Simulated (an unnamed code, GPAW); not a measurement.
# Rb2CuCl4: orbital moments and g values

What g values does Rb2CuCl4 have, along which axes, and how far do they hang on the level of theory?

Method: DFT, PBE+U, plane-wave PAW, PAW set soft_1, collinear spin, scalar-relativistic, in the unnamed code.

## 1. The starting structure

It takes space group Cmce (No. 64, orthorhombic). The conventional cell has a = 15.534 Å, b = 7.197 Å, c = 7.187 Å, α = 90.00°, β = 90.00°, γ = 90.00°. Rb has 9 Cl at 3.24 to 3.60 Å nearest. Cu has 6 Cl at 2.32 to 2.72 Å nearest. Cl has 2 Cu at 2.37 to 2.72 Å and 4 Rb at 3.36 to 3.37 Å nearest. Nearest to Cl lie 1 Cu at 2.32 Å and 5 Rb at 3.24 to 3.60 Å. Farther neighbours and most contacts between anions are not listed.

The structure is an entry of the Crystallography Open Database.

The 2 Cu moments of the cell that is run start parallel. In a paramagnet exchange averages the ions' tensors into one line, which the cell's tensor stands for; it tells nothing where the spins pair up instead.

## 2. Spin density and spin-orbit coupling

One collinear run gives the spin density; a second pass then couples the two spin channels by spin-orbit coupling for several directions of the moment, which gives orbital moments and direction energies. U = 5 eV on Cu (orthogonalised atomic projectors) is meant to offset the tendency of semilocal functionals to spread the spin.

The input, input.yaml:

```yaml
crystal:
  lattice:
    - [7.767, -3.5985, 0.0]
    - [7.767, 3.5985, 0.0]
    - [0.0, 0.0, 7.187]
  atoms:
    - { symbol: Rb, position: [0.3584, 0.3584, 0.0] }
    - { symbol: Rb, position: [0.1416, 0.1416, 0.5] }
    - { symbol: Rb, position: [0.6416, 0.6416, 0.0] }
    - { symbol: Rb, position: [0.8584, 0.8584, 0.5] }
    - { symbol: Cu, position: [0.0, 0.0, 0.0], spin: 1.0 }
    - { symbol: Cu, position: [0.5, 0.5, 0.5], spin: 1.0 }
    - { symbol: Cl, position: [0.766, 0.234, 0.768] }
    - { symbol: Cl, position: [0.734, 0.266, 0.268] }
    - { symbol: Cl, position: [0.234, 0.766, 0.232] }
    - { symbol: Cl, position: [0.266, 0.734, 0.732] }
    - { symbol: Cl, position: [0.1496, 0.1496, 0.0] }
    - { symbol: Cl, position: [0.3504, 0.3504, 0.5] }
    - { symbol: Cl, position: [0.8504, 0.8504, 0.0] }
    - { symbol: Cl, position: [0.6496, 0.6496, 0.5] }
magnetization:
  spin_polarized: true
kpoints:
  mp_grid: { grid: [3, 3, 2] }
scf:
  lower_state_search: "off"
  occupations: { method: fermi_dirac, width: 0.01 }
hamiltonian:
  xc: pbe
  hubbard:
    sites: [{ species: Cu, l: d, u_eff: 5 }]
    projectors: ortho-atomic
  pseudopotentials: { kind: paw, paw: { folder: soft_1 } }
output:
  forces: true
  eigenstates:
    nscf_kmesh: { grid: [3, 3, 2] }
    top_band: c146
    magnetocrystalline_anisotropy:
      directions: [[1, 0, 0], [0, 1, 0], [0, 0, 1], [1, 1, 0], [1, 0, 1], [0, 1, 1]]
# [... lines on directions and stored grids left out ...]
```

The run is started by

```console
> dft run input.yaml --threads 4 --pin off --max-ram 9216MiB --backend cpu --events-out ev --progress --plain --runs-dir out
```

Numbers of over 12 decimals in the logs are rounded to 6 here.

Output:

```text
Engine: dft, aarch64-unknown-linux-gnu
Pseudopotentials: kind: paw
Pseudopotential: Rb, paw, valence charge 9, recommended cutoff 420 eV (normal), soft_1/Rb.paw
Pseudopotential: Cu, paw, valence charge 19, recommended cutoff 420 eV (normal), soft_1/Cu.paw
Pseudopotential: Cl, paw, valence charge 7, recommended cutoff 420 eV (normal), soft_1/Cl.paw
Functional definition: PBE
  parameter kappa = 0.804
  parameter beta = 0.066725
  exchange = pbe_x(kappa = kappa, mu = beta*pi^2/3)
  correlation = pbe_c(beta = beta)
Crystal: 14 atoms, lattice volume = 401.747 Å³
Basis set: ecut = 420 eV, 7825 PW (Γ), exchange–correlation on 120×120×100 points (8 copies of the dense FFT grid, shifted against one another)
Bands: 80, of which v1, the nominal top of the filled ones, is band 65 counted from 1 (64 counted from 0)
Symmetry: 8 space group operations
Space group: Cmce (ITA 64), of the structure as read, at distance tolerance 7.4e-5 Å
Magnetic group: BNS 64.469 (UNI 567), of the structure as read, at distance tolerance 7.4e-5 Å
k-points: 8 of 18
Non-local potential: Rb, projectors of the file, l = 0: 3, l = 1: 2, l = 2: 2
Non-local potential: Cu, projectors of the file, l = 0: 3, l = 1: 2, l = 2: 3, l = 3: 1
Non-local potential: Cl, projectors of the file, l = 0: 2, l = 1: 2, l = 2: 1
PAW form: soft (Blöchl's): semilocal exchange-correlation on the pseudo side does not see the compensation charge
PAW one-centre angular grid: Rb, 110 points (default); XC on 64 Gauss nodes
PAW one-centre angular grid: Cu, 590 points (default); XC on 64 Gauss nodes
PAW one-centre angular grid: Cl, 110 points (default); XC on 64 Gauss nodes
Initial density: superposition of atomic densities (chi_scale 0.1, normalization cell, long waves kept (reshape's long-wave potential 0.10 eV rms))
Starting moments: Σ|m| = 2 μB on 2 of 14 sites
Initial wavefunctions: pseudopotential atomic-orbital guess
Functional: x = pbe(κ = 0.804, μ = 0.219515), c = pbe(β = 0.066725)
SCF iter   1: F=—  HF=-34977.339237 eV  |F-HF|=—  |Δ(HF+E_count)|=         —  Δρ=4.89e-2 (↑2.00e-2 ↓4.89e-2)  dr2=1.39e1  dr2_m=2.77e0  M=1.527 μB ∫|m|=1.550 μB  β_m=0.30  ethr=3.10e-3  ⟨swp⟩=8.4  Hψ=5565  notcnv=0  defer=23
preconditioner: auto → Resta (q_TF=auto, 2.261 Å⁻¹)  ε∞=3.7  [insulator: Δε(μ)=0.034 eV  Ē_g=11.645 eV  σ=0.010 eV  W_gap=0.56  n_scr=74 (ndim 8)  ℏωp=19.1 eV  f_vac=0.056  D(μ)=5.26/eV (n_scr^D=24)  ε∞_Penn≈3.7]
spin=Collinear: Resta preconditioning applied to the charge; magnetization (m = ρ↑ − ρ↓) channel mixes plain (no charge-response kernel on spin).
SCF iter   2: F=—  HF=-34974.596664 eV  |F-HF|=—  |Δ(HF+E_count)|=    2.74e0  Δρ=1.96e-2 (↑1.96e-2 ↓1.65e-2)  dr2=4.94e0  dr2_m=6.38e-1  M=1.675 μB ∫|m|=1.713 μB  β_m=0.30  ethr=3.10e-3  ⟨swp⟩=3.8  Hψ=2597  notcnv=0  defer=142
SCF iter   3: F=—  HF=-34973.466563 eV  |F-HF|=—  |Δ(HF+E_count)|=    1.13e0  Δρ=1.30e-2 (↑8.78e-3 ↓1.30e-2)  dr2=1.58e0  dr2_m=2.93e-1  M=1.959 μB ∫|m|=2.002 μB  β_m=0.30  ethr=3.10e-3  ⟨swp⟩=3.2  Hψ=2111  notcnv=0  defer=133
SCF iter   4: F=—  HF=-34973.060243 eV  |F-HF|=—  |Δ(HF+E_count)|=   4.06e-1  Δρ=7.73e-3 (↑7.73e-3 ↓5.32e-3)  dr2=4.08e-1  dr2_m=7.94e-2  M=2.000 μB ∫|m|=2.058 μB  β_m=0.30  ethr=1.21e-3  ⟨swp⟩=4.2  Hψ=2337  notcnv=0  defer=130
SCF iter   5: F=—  HF=-34973.076153 eV  |F-HF|=—  |Δ(HF+E_count)|=   1.59e-2  Δρ=4.32e-3 (↑4.32e-3 ↓3.97e-3)  dr2=4.19e-2  dr2_m=5.39e-2  M=2.000 μB ∫|m|=2.070 μB  β_m=0.30  ethr=3.14e-4  ⟨swp⟩=4.6  Hψ=2492  notcnv=0  defer=127
SCF iter   6: F=—  HF=-34973.123856 eV  |F-HF|=—  |Δ(HF+E_count)|=   4.77e-2  Δρ=2.99e-3 (↑2.61e-3 ↓2.99e-3)  dr2=9.28e-3  dr2_m=2.67e-2  M=2.000 μB ∫|m|=2.083 μB  β_m=1.00  ethr=3.22e-5  ⟨swp⟩=3.8  Hψ=2232  notcnv=0  defer=127
SCF iter   7: F=—  HF=-34973.157432 eV  |F-HF|=—  |Δ(HF+E_count)|=   3.36e-2  Δρ=7.63e-4 (↑7.63e-4 ↓5.50e-4)  dr2=3.08e-3  dr2_m=3.70e-4  M=2.000 μB ∫|m|=2.124 μB  β_m=1.00  ethr=7.14e-6  ⟨swp⟩=4.2  Hψ=2503  notcnv=0  defer=127
SCF iter   8: F=—  HF=-34973.175808 eV  |F-HF|=—  |Δ(HF+E_count)|=   1.84e-2  Δρ=9.32e-4 (↑3.38e-4 ↓9.32e-4)  dr2=1.98e-3  dr2_m=1.17e-3  M=2.000 μB ∫|m|=2.132 μB  β_m=1.00  ethr=2.37e-6  ⟨swp⟩=2.0  Hψ=1788  notcnv=0  defer=127
SCF iter   9: F=—  HF=-34973.188092 eV  |F-HF|=—  |Δ(HF+E_count)|=   1.23e-2  Δρ=3.28e-4 (↑1.47e-4 ↓3.28e-4)  dr2=4.06e-4  dr2_m=1.03e-4  M=2.000 μB ∫|m|=2.131 μB  β_m=1.00  ethr=1.53e-6  ⟨swp⟩=2.6  Hψ=2307  notcnv=0  defer=127
SCF iter  10: F=—  HF=-34973.196695 eV  |F-HF|=—  |Δ(HF+E_count)|=   8.60e-3  Δρ=1.03e-3 (↑1.78e-4 ↓1.03e-3)  dr2=4.53e-3  dr2_m=6.77e-4  M=2.000 μB ∫|m|=2.131 μB  β_m=1.00  ethr=3.12e-7  ⟨swp⟩=2.0  Hψ=2506  notcnv=0  defer=131
[...]
SCF iter  15: F=—  HF=-34973.210465 eV  |F-HF|=—  |Δ(HF+E_count)|=   1.14e-3  Δρ=2.87e-4 (↑7.42e-5 ↓2.87e-4)  dr2=4.10e-4  dr2_m=4.19e-5  M=2.000 μB ∫|m|=2.127 μB  β_m=0.30  ethr=2.34e-8  ⟨swp⟩=2.9  Hψ=2464  notcnv=0  defer=131
Mixer restart at iter 15: flushing history
spin-set hold released at iteration 15 (site moments' squared step at or under half its running peak, from the soft ceiling on): the magnetisation degrees of freedom join the quasi-Newton model from the next iteration; the mixer history was flushed
SCF iter  16: F=—  HF=-34973.211408 eV  |F-HF|=—  |Δ(HF+E_count)|=   9.43e-4  Δρ=2.78e-4 (↑5.19e-5 ↓2.78e-4)  dr2=2.51e-4  dr2_m=8.02e-5  M=2.000 μB ∫|m|=2.128 μB  β_m=0.53  ethr=2.34e-8  ⟨swp⟩=3.0  Hψ=2527  notcnv=0  defer=131
SCF iter  17: F=—  HF=-34973.213245 eV  |F-HF|=—  |Δ(HF+E_count)|=   1.84e-3  Δρ=6.36e-4 (↑6.39e-5 ↓6.36e-4)  dr2=1.46e-3  dr2_m=3.11e-4  M=2.000 μB ∫|m|=2.129 μB  β_m=0.46  ethr=2.34e-8  ⟨swp⟩=3.0  Hψ=2700  notcnv=0  defer=131
SCF iter  18: F=—  HF=-34973.213129 eV  |F-HF|=—  |Δ(HF+E_count)|=   1.16e-4  Δρ=2.16e-4 (↑2.16e-4 ↓1.80e-4)  dr2=3.04e-4  dr2_m=2.07e-6  M=2.000 μB ∫|m|=2.128 μB  β_m=0.54  ethr=2.34e-8  ⟨swp⟩=4.0  Hψ=3496  notcnv=0  defer=132
SCF iter  19: F=—  HF=-34973.213167 eV  |F-HF|=—  |Δ(HF+E_count)|=   3.84e-5  Δρ=7.68e-5 (↑7.68e-5 ↓5.64e-5)  dr2=3.09e-5  dr2_m=6.86e-7  M=2.000 μB ∫|m|=2.128 μB  β_m=0.77  ethr=2.34e-8  ⟨swp⟩=3.0  Hψ=2582  notcnv=0  defer=132
SCF iter  20: F=—  HF=-34973.213176 eV  |F-HF|=—  |Δ(HF+E_count)|=   8.28e-6  Δρ=1.49e-5 (↑1.49e-5 ↓9.31e-6)  dr2=1.08e-6  dr2_m=5.61e-8  M=2.000 μB ∫|m|=2.128 μB  β_m=0.88  ethr=2.34e-8  ⟨swp⟩=2.0  Hψ=2157  notcnv=0  defer=132
iter 21 did not close the SCF: its close was put off for a magnetic moment that had not settled (scf_convergence_deferred on its scf_iter line)
SCF iter  21: F=-34973.213176 eV  HF=-34973.213176 eV  |F-HF|=1.99e-8  |Δ(HF+E_count)|=   1.69e-7  Δρ=3.31e-6 (↑6.64e-7 ↓3.31e-6)  dr2=4.88e-8  dr2_m=1.10e-8  M=2.000 μB ∫|m|=2.128 μB  β_m=0.94  ethr=7.69e-11  ⟨swp⟩=22.6  Hψ=12728  notcnv=0
SCF iter  22: F=-34973.213176 eV  HF=-34973.213176 eV  |F-HF|=3.49e-10  |Δ(HF+E_count)|=   3.43e-9  Δρ=8.81e-7 (↑3.18e-7 ↓8.81e-7)  dr2=3.84e-9  dr2_m=5.74e-10  M=2.000 μB ∫|m|=2.128 μB  ethr=3.75e-11  ⟨swp⟩=6.4  Hψ=7648  notcnv=0
SCF 1 converged in 22 iterations: F = -34973.213176 eV  dr2 = 3.84e-9
  greatest PAW one-centre occupation: 1.000 electrons in one spin orbital (limit 2), on the Cu atom at site 4 (counted from 0), in its partial waves of l = 0
NSCF: frozen V_eff on 8 k-points
Magnetocrystalline anisotropy: 0 of 8 k-points coupled
Magnetocrystalline anisotropy: 8 of 8 k-points coupled
SCF converged after 22 iterations
Magnetization: 2.0000 μB (66.0000 up, 64.0000 down)
Absolute magnetization: 2.1173 μB (∫|ρ↑−ρ↓|, with the PAW one-centre terms)
Spin contamination: 0.0023 ħ² per cell (⟨S²⟩ above its minimum at these occupations)
Per-site moments (μB) at R_I (Å): [(0.00201528, 1.337943), (0.00201528, 1.33794342), (0.00201528, 1.337943), (0.00201528, 1.337943), (0.489716, 0.958603), (0.489716, 0.95860314), (0.105903, 0.977578), (0.105903, 0.977578), (0.105903, 0.977578), (0.105903, 0.977578), (0.091582, 0.95860314), (0.091582, 0.95860314), (0.091582, 0.958603), (0.091582, 0.95860314)]
Free energy (F): -34973.213176 eV
Harris-Foulkes:  -34973.213176 eV  (|F-HF|=3.49e-10)
Internal energy: -34973.213176 eV  (E = F + TS)
E sigma→0 (E₀):  -34973.213176 eV
Fermi energy:    3.208046 eV
[...]
--- Forces (eV/Å), atoms counted from 1 ---
  atom   1  Rb     0.11693133     0.00000000    -0.00000000
  atom   2  Rb    -0.11693133    -0.00000000     0.00000000
  atom   3  Rb    -0.11693133    -0.00000000     0.00000000
  atom   4  Rb     0.11693133     0.00000000    -0.00000000
  atom   5  Cu     0.00000000     0.00000000     0.00000000
  atom   6  Cu     0.00000000     0.00000000     0.00000000
  atom   7  Cl    -0.00000000    -0.23417365     0.21855819
  atom   8  Cl    -0.00000000     0.23417365     0.21855819
  atom   9  Cl     0.00000000     0.23417365    -0.21855819
  atom  10  Cl     0.00000000    -0.23417365    -0.21855819
  atom  11  Cl     0.16456404     0.00000000    -0.00000000
  atom  12  Cl    -0.16456404    -0.00000000     0.00000000
  atom  13  Cl    -0.16456404    -0.00000000     0.00000000
  atom  14  Cl     0.16456404     0.00000000    -0.00000000
  max |Σ_I F_I| component: 2.78e-17 eV/Å
--- Band table (eV; the first three rows and the last of 16) ---
[...]
Occupation matrices written to <dir>
```

Run time: 86 s. Hardware: 4 threads of Arm Neoverse V2, shared host; peak memory 2.1 GiB; 5.5 min of CPU time.

The cell carries 2.00 μB, S = 1/2 on each ion. Cu (atom 6) has 6 Cl at 2.32 to 2.72 Å round it and 0.49 μB in its sphere.

The spin-orbit pass, by direction of the magnetisation (its table summed over the atoms):

```
direction  energy (meV)  orbital moment (μB)  on atom 5 (μB)
  [1 0 0]        0.0000               0.0550          0.0246
  [0 1 0]        0.3275               0.1051          0.0534
  [0 0 1]        0.3376               0.1059          0.0541
  [1 1 0]        0.1638               0.0801          0.0390
  [1 0 1]        0.1688               0.0804          0.0393
  [0 1 1]        0.3326               0.1055          0.0799
```

With g(n) = 2.0023 + L(n)/S, L and S summed over the cell's ions (S = 1), fitted to a symmetric tensor and averaged over the point group, the principal values are:

```
     g  axis x  axis y  axis z
2.0573    1.00    0.00    0.00
2.1075    0.00    1.00    0.00
2.1082    0.00    0.00    1.00
```

One ion alone (atom 5, its own sphere) gives 2.051, 2.058, 2.162. The cell's tensor averages over ions whose axes differ and adds the ligands' share.

For S = 1/2 there is no zero-field splitting, so the direction energies aren't used.

[end of part 1 of 2]

[Logs are printed without paths, hosts, clocks, repeated set-up lines and the standing remarks that a program may print on its own settings, such as how far it seeks lower states.]

[Hosts, paths, dates, database ids (printed as entryN), source tags and the programs' standing remarks are cut or masked in the printed files.]
